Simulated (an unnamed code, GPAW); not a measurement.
## NaCdCl3 (model structure): optical spectrum from first principles

Aim: the dielectric function of NaCdCl3 (model structure), and the optical constants that follow from it. The structure is a model built here, which may or may not match a known phase. It was built so: All F replaced by Cl and Mg replaced by Cd in the Pm-3m structure of NaMgF3. The cell is first relaxed with the unnamed code.

Main program and level: GPAW 26.7.0; DFT, RPBE, plane-wave PAW (GPAW data sets), scalar-relativistic, RPA, optical limit.

### 1. Starting point

The structure is cubic, space group Pm-3m (No. 221). Conventional cell: a = 4.977 Å, b = 4.977 Å, c = 4.977 Å, α = 90.00°, β = 90.00°, γ = 90.00°. Nearest to Cd lie 6 Cl at 2.49 Å. Nearest to Cl lie 2 Cd at 2.49 Å and 4 Na at 3.52 Å. Nearest to Na lie 12 Cl at 3.52 Å. All F replaced by Cl and Mg replaced by Cd in the Pm-3m structure of NaMgF3. Farther neighbours and most contacts between anions are not listed.

### 2. Relaxation

The structure was built or cut out here, so it is relaxed before any spectrum is computed.

This step: DFT, RPBE, plane-wave PAW, default files, scalar-relativistic, relaxation (unnamed code).

input.yaml

```yaml
crystal:
  lattice:
    - [4.97739591, 0.0, 0.0]
    - [0.0, 4.97739591, 0.0]
    - [0.0, 0.0, 4.97739591]
  atoms:
    - { symbol: Cd, position: [0.5, 0.5, 0.5] }
    - { symbol: Cl, position: [0.0, 0.5, 0.5] }
    - { symbol: Cl, position: [0.5, 0.0, 0.5] }
    - { symbol: Cl, position: [0.5, 0.5, 0.0] }
    - { symbol: Na, position: [0.0, 0.0, 0.0] }
kpoints:
  mp_grid: { grid: [5, 5, 5] }
scf:
  occupations: { method: fermi_dirac, width: 0.05 }
hamiltonian:
  xc: rpbe
output:
  forces: true
  stress: true
  write_density: true
  write_potential: true
  elf: true
  volumetric_format: npy
relax:
  f_tol: 0.02
  max_steps: 50
  cell: {}
```

Started as:

```console
$ dft run input.yaml --threads 1 --pin off --max-ram 4096MiB --backend cpu --events-out ev --progress --plain --runs-dir out
```

Numbers of over 12 decimals in the logs are rounded to 6 here.

What it wrote:

```text
Engine: dft, aarch64-unknown-linux-gnu
Pseudopotentials: kind: paw
Pseudopotential: Cd, paw, valence charge 20, recommended cutoff 420 eV (normal), Cd.paw
Pseudopotential: Cl, paw, valence charge 7, recommended cutoff 420 eV (normal), Cl.paw
Pseudopotential: Na, paw, valence charge 9, recommended cutoff 420 eV (normal), Na.paw
Functional definition: RPBE
  parameter kappa = 0.804
  parameter beta = 0.066725
  exchange = rpbe_x(kappa = kappa, mu = beta*pi^2/3)
  correlation = pbe_c(beta = beta)
Crystal: 5 atoms, lattice volume = 123.312 Å³
Basis set: ecut = 420 eV, 2469 PW (Γ), exchange–correlation on 72×72×72 points (8 copies of the dense FFT grid, shifted against one another)
Bands: 30, of which v1, the nominal top of the filled ones, is band 25 counted from 1 (24 counted from 0)
Symmetry: 48 space group operations
Space group: Pm-3m (ITA 221), of the structure as read, at distance tolerance 5.0e-5 Å
k-points: 10 of 125
Non-local potential: Cd, projectors of the file, l = 0: 3, l = 1: 2, l = 2: 2, l = 3: 1
Non-local potential: Cl, projectors of the file, l = 0: 2, l = 1: 2, l = 2: 2
Non-local potential: Na, projectors of the file, l = 0: 3, l = 1: 2, l = 2: 1
PAW form: soft (Blöchl's): semilocal exchange-correlation on the pseudo side does not see the compensation charge
PAW frozen core: Cd, regenerated for the run's functional, and the local potential with it (the file was generated under x = pbe(κ = 0.804, μ = 0.219515), c = pbe(β = 0.066725))
PAW frozen core: Cl, regenerated for the run's functional, and the local potential with it (the file was generated under x = pbe(κ = 0.804, μ = 0.219515), c = pbe(β = 0.066725))
PAW frozen core: Na, regenerated for the run's functional, and the local potential with it (the file was generated under x = pbe(κ = 0.804, μ = 0.219515), c = pbe(β = 0.066725))
PAW one-centre angular grid: Cd, 590 points (default); XC on 64 Gauss nodes
PAW one-centre angular grid: Cl, 110 points (default); XC on 64 Gauss nodes
PAW one-centre angular grid: Na, 110 points (default); XC on 64 Gauss nodes
Initial density: superposition of atomic densities (neutral atoms: chi_scale 0, normalization atom), corrected by the library's trained network
Initial wavefunctions: pseudopotential atomic-orbital guess
Functional: x = rpbe, c = pbe(β = 0.066725)
SCF iter   1: F=—  HF=-13007.259664 eV  |F-HF|=—  |Δ(HF+E_count)|=         —  Δρ=3.11e-3  dr2=1.02e-2  ethr=1.77e-3  ⟨swp⟩=6.5  Hψ=1300  notcnv=0
preconditioner: auto → Resta (q_TF=auto, 2.347 Å⁻¹)  ε∞=3.0  [insulator: Δε(μ)=2.477 eV  Ē_g=15.023 eV  σ=0.050 eV  W_gap=1.00  n_scr=26 (ndim 8)  ℏωp=21.1 eV  f_vac=0.178  D(μ)=0.00/eV (n_scr^D=0)  ε∞_Penn≈3.0]
SCF iter   2: F=—  HF=-13007.259386 eV  |F-HF|=—  |Δ(HF+E_count)|=   2.78e-4  Δρ=1.36e-3  dr2=1.89e-3  ethr=2.04e-5  ⟨swp⟩=2.8  Hψ=649  notcnv=0
SCF iter   3: F=—  HF=-13007.259608 eV  |F-HF|=—  |Δ(HF+E_count)|=   2.22e-4  Δρ=4.60e-4  dr2=2.52e-4  ethr=3.79e-6  ⟨swp⟩=2.0  Hψ=444  notcnv=0  defer=1
SCF iter   4: F=—  HF=-13007.259719 eV  |F-HF|=—  |Δ(HF+E_count)|=   1.11e-4  Δρ=8.93e-5  dr2=1.45e-5  ethr=5.04e-7  ⟨swp⟩=2.1  Hψ=437  notcnv=0  defer=1
SCF iter   5: F=—  HF=-13007.259862 eV  |F-HF|=—  |Δ(HF+E_count)|=   1.44e-4  Δρ=3.58e-5  dr2=2.17e-6  ethr=2.90e-8  ⟨swp⟩=2.0  Hψ=461  notcnv=0  defer=1
SCF iter   6: F=-13007.259866 eV  HF=-13007.259866 eV  |F-HF|=9.52e-8  |Δ(HF+E_count)|=   3.40e-6  Δρ=7.17e-6  dr2=6.91e-8  ethr=2.00e-10  ⟨swp⟩=7.0  Hψ=2027  notcnv=0
SCF 1 converged in 6 iterations: F = -13007.259866 eV  dr2 = 6.91e-8
  greatest PAW one-centre occupation: 1.000 electrons in one spin orbital (limit 2), on the Cd atom at site 0 (counted from 0), in its partial waves of l = 1
relax step   1: F+E_penalty+E_count = -13007.25986596 eV  Δ(F+E_penalty+E_count) = +0.000e0 eV  max|allowed force component| = 5.302e-29 eV/Å  Δτ_max = 0.0000 Å  P = +8.033 GPa  Ω = 123.312 Å³  (6 SCF iters, dr2 threshold 1.00e-7 eV, accepted)
Crystal: 5 atoms, lattice volume = 141.084 Å³
Basis set: ecut = 420 eV, 2777 PW (Γ), exchange–correlation on 72×72×72 points (8 copies of the dense FFT grid, shifted against one another)
Initial density: handed on by an earlier stage of this run
Initial wavefunctions: those handed on with the density
iter 1 solved again at ethr=1.56e-4 eV; its pass at ethr=3.10e-3 eV (dr2=7.81e-2 eV) is discarded
SCF iter   1: F=—  HF=-13007.792607 eV  |F-HF|=—  |Δ(HF+E_count)|=         —  Δρ=5.47e-3  dr2=7.55e-2  ethr=1.56e-4  ⟨swp⟩=1.0  Hψ=1591  notcnv=0
preconditioner: auto → Resta (q_TF=auto, 2.295 Å⁻¹)  ε∞=2.9  [insulator: Δε(μ)=2.301 eV  Ē_g=14.393 eV  σ=0.050 eV  W_gap=1.00  n_scr=26 (ndim 8)  ℏωp=19.8 eV  f_vac=0.234  D(μ)=0.00/eV (n_scr^D=0)  ε∞_Penn≈2.9]
SCF iter   2: F=—  HF=-13007.765128 eV  |F-HF|=—  |Δ(HF+E_count)|=   2.75e-2  Δρ=2.82e-3  dr2=1.39e-2  ethr=1.51e-4  ⟨swp⟩=2.0  Hψ=490  notcnv=0
SCF iter   3: F=—  HF=-13007.760209 eV  |F-HF|=—  |Δ(HF+E_count)|=   4.92e-3  Δρ=1.01e-3  dr2=2.63e-3  ethr=2.78e-5  ⟨swp⟩=2.0  Hψ=409  notcnv=0  defer=9
SCF iter   4: F=—  HF=-13007.759587 eV  |F-HF|=—  |Δ(HF+E_count)|=   6.22e-4  Δρ=2.60e-4  dr2=1.30e-4  ethr=5.25e-6  ⟨swp⟩=2.0  Hψ=464  notcnv=0  defer=9
SCF iter   5: F=—  HF=-13007.759752 eV  |F-HF|=—  |Δ(HF+E_count)|=   1.65e-4  Δρ=9.82e-5  dr2=1.03e-5  ethr=2.61e-7  ⟨swp⟩=2.0  Hψ=526  notcnv=0  defer=9
SCF iter   6: F=—  HF=-13007.759760 eV  |F-HF|=—  |Δ(HF+E_count)|=   8.36e-6  Δρ=2.32e-5  dr2=5.92e-7  ethr=2.07e-8  ⟨swp⟩=2.0  Hψ=497  notcnv=0  defer=9
SCF iter   7: F=-13007.759761 eV  HF=-13007.759761 eV  |F-HF|=1.10e-7  |Δ(HF+E_count)|=   6.18e-7  Δρ=5.09e-6  dr2=6.23e-8  ethr=1.00e-9  ⟨swp⟩=8.0  Hψ=1917  notcnv=0
SCF 2 converged in 7 iterations: F = -13007.759761 eV  dr2 = 6.23e-8
relax step   2: F+E_penalty+E_count = -13007.75976120 eV  Δ(F+E_penalty+E_count) = -4.999e-1 eV  max|allowed force component| = 1.831e-28 eV/Å  Δτ_max = 0.0000 Å  P = +1.754 GPa  Ω = 141.084 Å³  energy of the carried Pulay correction = -2.545e-3 eV  (7 SCF iters, dr2 threshold 5.00e-7 eV, accepted)
Crystal: 5 atoms, lattice volume = 146.994 Å³
Basis set: ecut = 420 eV, 2897 PW (Γ), exchange–correlation on 72×72×72 points (8 copies of the dense FFT grid, shifted against one another)
iter 1 solved again at ethr=1.71e-5 eV; its pass at ethr=3.10e-3 eV (dr2=8.57e-3 eV) is discarded
SCF iter   1: F=—  HF=-13007.802007 eV  |F-HF|=—  |Δ(HF+E_count)|=         —  Δρ=1.71e-3  dr2=7.72e-3  ethr=1.71e-5  ⟨swp⟩=1.0  Hψ=1469  notcnv=0
preconditioner: auto → Resta (q_TF=auto, 2.279 Å⁻¹)  ε∞=3.4  [insulator: Δε(μ)=2.130 eV  Ē_g=11.600 eV  σ=0.050 eV  W_gap=1.00  n_scr=26 (ndim 8)  ℏωp=17.9 eV  f_vac=0.239  D(μ)=0.00/eV (n_scr^D=0)  ε∞_Penn≈3.4]
SCF iter   2: F=—  HF=-13007.799272 eV  |F-HF|=—  |Δ(HF+E_count)|=   2.73e-3  Δρ=8.35e-4  dr2=1.38e-3  ethr=1.54e-5  ⟨swp⟩=2.4  Hψ=467  notcnv=0
SCF iter   3: F=—  HF=-13007.798780 eV  |F-HF|=—  |Δ(HF+E_count)|=   4.92e-4  Δρ=3.23e-4  dr2=2.61e-4  ethr=2.76e-6  ⟨swp⟩=2.2  Hψ=442  notcnv=0
SCF iter   4: F=—  HF=-13007.798874 eV  |F-HF|=—  |Δ(HF+E_count)|=   9.38e-5  Δρ=7.82e-5  dr2=1.33e-5  ethr=5.23e-7  ⟨swp⟩=2.2  Hψ=450  notcnv=0
SCF iter   5: F=—  HF=-13007.798878 eV  |F-HF|=—  |Δ(HF+E_count)|=   3.86e-6  Δρ=3.26e-5  dr2=1.55e-6  ethr=2.66e-8  ⟨swp⟩=2.0  Hψ=486  notcnv=0
SCF iter   6: F=-13007.798879 eV  HF=-13007.798879 eV  |F-HF|=7.17e-8  |Δ(HF+E_count)|=   1.24e-6  Δρ=6.07e-6  dr2=4.13e-8  ethr=1.00e-9  ⟨swp⟩=8.8  Hψ=1950  notcnv=0
SCF 3 converged in 6 iterations: F = -13007.798879 eV  dr2 = 4.13e-8
relax step   3: F+E_penalty+E_count = -13007.79887934 eV  Δ(F+E_penalty+E_count) = -3.912e-2 eV  max|allowed force component| = 2.126e-28 eV/Å  Δτ_max = 0.0000 Å  P = +0.455 GPa  Ω = 146.994 Å³  energy of the carried Pulay correction = -3.293e-3 eV  (6 SCF iters, dr2 threshold 5.00e-7 eV, accepted)
[...]
relax step   4: F+E_penalty+E_count = -13007.80196200 eV  Δ(F+E_penalty+E_count) = -3.083e-3 eV  max|allowed force component| = 5.299e-29 eV/Å  Δτ_max = 0.0000 Å  P = +0.041 GPa  Ω = 149.181 Å³  energy of the carried Pulay correction = -3.560e-3 eV  (5 SCF iters, dr2 threshold 5.00e-7 eV, accepted)
[...]
relax step   5: F+E_penalty+E_count = -13007.80490083 eV  Δ(F+E_penalty+E_count) = -2.939e-3 eV  max|allowed force component| = 3.136e-29 eV/Å  Δτ_max = 0.0000 Å  P = +0.050 GPa  Ω = 149.181 Å³  stress off target by 5.02e-2 GPa  SCF on the basis re-selected at this cell (its energy is not comparable with the rows above)  (9 SCF iters)
[...]
relax step   6: F+E_penalty+E_count = -13007.80491282 eV  Δ(F+E_penalty+E_count) = -1.199e-5 eV  max|allowed force component| = 3.347e-29 eV/Å  Δτ_max = 0.0000 Å  P = +0.002 GPa  Ω = 149.451 Å³  energy of the carried Pulay correction = -3.222e-5 eV  (5 SCF iters, dr2 threshold 6.29e-9 eV, accepted)
iter 1 solved again at ethr=3.21e-7 eV; its pass at ethr=3.10e-3 eV (dr2=1.60e-4 eV) is discarded
SCF iter   1: F=—  HF=-13007.804765 eV  |F-HF|=—  |Δ(HF+E_count)|=         —  Δρ=6.29e-6  dr2=2.49e-8  ethr=3.21e-7  ⟨swp⟩=3.0  Hψ=2033  notcnv=0
eigensolver tolerance schedule: the retry pair's looser diagonalisation over-reported the residual by 6431.68 of it (diagonalisation noise at 1.99 of the residual, at the tolerance the schedule requests for it); recorded, not acted on — ethr = c·dr2/N_el stays at c = 1.0e-1
preconditioner: auto → Resta (q_TF=auto, 2.273 Å⁻¹)  ε∞=3.4  [insulator: Δε(μ)=2.036 eV  Ē_g=11.544 eV  σ=0.050 eV  W_gap=1.00  n_scr=26 (ndim 8)  ℏωp=17.7 eV  f_vac=0.244  D(μ)=0.00/eV (n_scr^D=0)  ε∞_Penn≈3.4]
SCF iter   2: F=—  HF=-13007.804947 eV  |F-HF|=—  |Δ(HF+E_count)|=   1.82e-4  Δρ=2.73e-6  dr2=4.02e-9  ethr=4.99e-11  ⟨swp⟩=3.0  Hψ=707  notcnv=0
SCF iter   3: F=—  HF=-13007.804947 eV  |F-HF|=—  |Δ(HF+E_count)|=   4.21e-9  Δρ=1.58e-6  dr2=1.55e-9  ethr=8.03e-12  ⟨swp⟩=2.1  Hψ=428  notcnv=0
SCF iter   4: F=—  HF=-13007.804947 eV  |F-HF|=—  |Δ(HF+E_count)|=   3.45e-9  Δρ=4.63e-7  dr2=2.28e-10  ethr=3.10e-12  ⟨swp⟩=2.1  Hψ=450  notcnv=0
SCF iter   5: F=-13007.804947 eV  HF=-13007.804947 eV  |F-HF|=1.09e-11  |Δ(HF+E_count)|=  3.27e-10  Δρ=8.79e-8  dr2=1.75e-11  ethr=1.00e-12  ⟨swp⟩=6.7  Hψ=1477  notcnv=0
SCF 7 converged in 5 iterations: F = -13007.804947 eV  dr2 = 1.75e-11
relax step   7: F+E_penalty+E_count = -13007.80494712 eV  Δ(F+E_penalty+E_count) = -3.429e-5 eV  max|allowed force component| = 9.588e-30 eV/Å  Δτ_max = 0.0000 Å  P = +0.002 GPa  Ω = 149.451 Å³  stress off target by 2.32e-3 GPa  SCF on the basis re-selected at this cell (its energy is not comparable with the rows above)  (5 SCF iters)
basis re-selected at this cell: Δ(F+E_penalty+E_count) = -3.429e-5 eV, ΔP = -0.000 GPa vs the last step (what re-selecting the basis moved, of the pressure what is left beyond the Pulay correction that the steps carried, after the strain that the cell walked since its last selection, with what the two solves' SCF thresholds leave and, on support functions, any second-order correction that the steps lacked; it is no m [...]
SCF converged after 5 iterations
Free energy (F): -13007.804947 eV
Harris-Foulkes:  -13007.804947 eV  (|F-HF|=1.09e-11)
Internal energy: -13007.804947 eV  (E = F + TS)
E sigma→0 (E₀):  -13007.804947 eV
Fermi energy:    2.602708 eV
--- Per-component energies (eV) ---
  E_band       = -896.111073
  E_kinetic    = 1107.115414
  E_local      = -6998.333464  (includes V_loc(G=0)·N_el)
  E_nonlocal   = 232.438802
  E_hartree    = 2985.627145
  E_xc         = -537.981986
  E_vxc        = -636.696048  (∫ρ·V_xc dr)
  E_paw        = -6346.877720  (= ΣΔE_a)
  E_vpaw       = -571.890443  (= ΣTr[D̂ρ^β])
  E_aug_tail   = 0.000213  (compensation charges beyond the density's cutoff)
  E_ewald      = -3449.530374
  E_core_change = -0.262977  (= ΣΔE_core)
  E_smearing   = -0.000000  (= −TS)
  E_closure    = 0.000000  (closes the sum)
  Σ components = -13007.804947   (vs F -13007.804947, Δ=0.00e0)
--- Forces (eV/Å), atoms counted from 1 ---
  atom   1  Cd     0.00000000    -0.00000000    -0.00000000
  atom   2  Cl     0.00000000    -0.00000000    -0.00000000
  atom   3  Cl    -0.00000000    -0.00000000    -0.00000000
  atom   4  Cl     0.00000000     0.00000000    -0.00000000
  atom   5  Na     0.00000000     0.00000000    -0.00000000
  max |Σ_I F_I| component: 1.59e-29 eV/Å
--- Stress (GPa, compression-positive) ---
        0.002325      -0.000000      -0.000000
       -0.000000       0.002325      -0.000000
       -0.000000      -0.000000       0.002325
  P = ⅓ Tr σ = 0.0023 GPa (0.023 kbar)
--- Band table (eV; the first three rows and the last of 10) ---
  k-point 0: bands = [... 21 lower, 0.9551, 1.0523, 1.0523, 1.0523, 3.5188, 5.7400, 9.9878, 9.9878, ... 1 higher]
  k-point 1: bands = [... 21 lower, 0.9204, 0.9204, 1.0302, 1.0302, 4.2464, 6.0758, 9.5283, 10.3762, ... 1 higher]
  k-point 2: bands = [... 21 lower, 0.8280, 0.8481, 1.0212, 1.0212, 5.6326, 6.8614, 8.5360, 10.4179, ... 1 higher]
  k-point 9: bands = [... 21 lower, 1.2880, 1.4297, 1.4812, 1.4812, 6.7319, 7.5751, 8.6364, 8.6364, ... 1 higher]
--- Relaxed structure (5 steps of the walk, 5 accepted, 2 SCFs on fresh bases) ---
  F+E_penalty+E_count = -13007.80494712 eV   max|allowed force component| = 9.588e-30 eV/Å   (the final SCF, on the basis selected at the relaxed cell)
  cell:  # Å, volume = 149.4506 Å³
    - [5.306798, 0, 0]
    - [0, 5.306798, 0]
    - [0, 0, 5.306798]
  atoms:
    - { symbol: Cd, position: [0.5, 0.5, 0.5] }
    - { symbol: Cl, position: [0, 0.5, 0.5] }
    - { symbol: Cl, position: [0.5, 0, 0.5] }
    - { symbol: Cl, position: [0.5, 0.5, 0] }
    - { symbol: Na, position: [0, 0, 0] }
```

Run time: 16 s. Hardware: 1 thread of Arm Neoverse V2, shared host; peak memory 0.39 GiB.

The steps of the relaxation:

| step | energy less that of the first step (eV) | largest force component (eV/Å) | pressure (GPa) | volume (Å³) |
| --- | --- | --- | --- | --- |
| 1 | 0.0000 | 0.0000 | 8.03 | 123.31 |
| 2 | -0.4999 | 0.0000 | 1.75 | 141.08 |
| 3 | -0.5390 | 0.0000 | 0.45 | 146.99 |
| 4 | -0.5421 | 0.0000 | 0.04 | 149.18 |
| 5* | -0.5450 | 0.0000 | 0.05 | 149.18 |
| 6 | -0.5450 | 0.0000 | 0.00 | 149.45 |
| 7* | -0.5451 | 0.0000 | 0.00 | 149.45 |

Relaxation steps marked * repeat the geometry before them on a plane-wave basis chosen anew for their cell, so energy and pressure can jump there.

Forces are held to the 48 operations that the run works with; a distortion that breaks them can't arise in this run.

```csv
"conventional cell, symmetrised",before,after,change
a (Å),4.977,5.307,+6.6 %
b (Å),4.977,5.307,+6.6 %
c (Å),4.977,5.307,+6.6 %
volume (Å³/atom),24.66,29.89,+21.2 %
```

The relaxed structure:

```
Cd Cl Na
1.0
     5.30680    0.00000    0.00000
     0.00000    5.30680    0.00000
     0.00000    0.00000    5.30680
Cd Cl Na
1 3 1
Direct
  0.50000 0.50000 0.50000
  0.00000 0.50000 0.50000
  0.50000 0.00000 0.50000
  0.50000 0.50000 0.00000
  0.00000 0.00000 0.00000
```

The relaxation ends with a pressure of 0.00 GPa.

[end of part 1 of 3]

[Machine, clock and banner lines and Python warnings are left out of the logs.]

[Logs are printed without paths, hosts, clocks, repeated set-up lines and the standing remarks that a program may print on its own settings, such as how far it seeks lower states.]

[Hosts, paths, dates, database ids (printed as entryN), source tags and the programs' standing remarks are cut or masked in the printed files.]
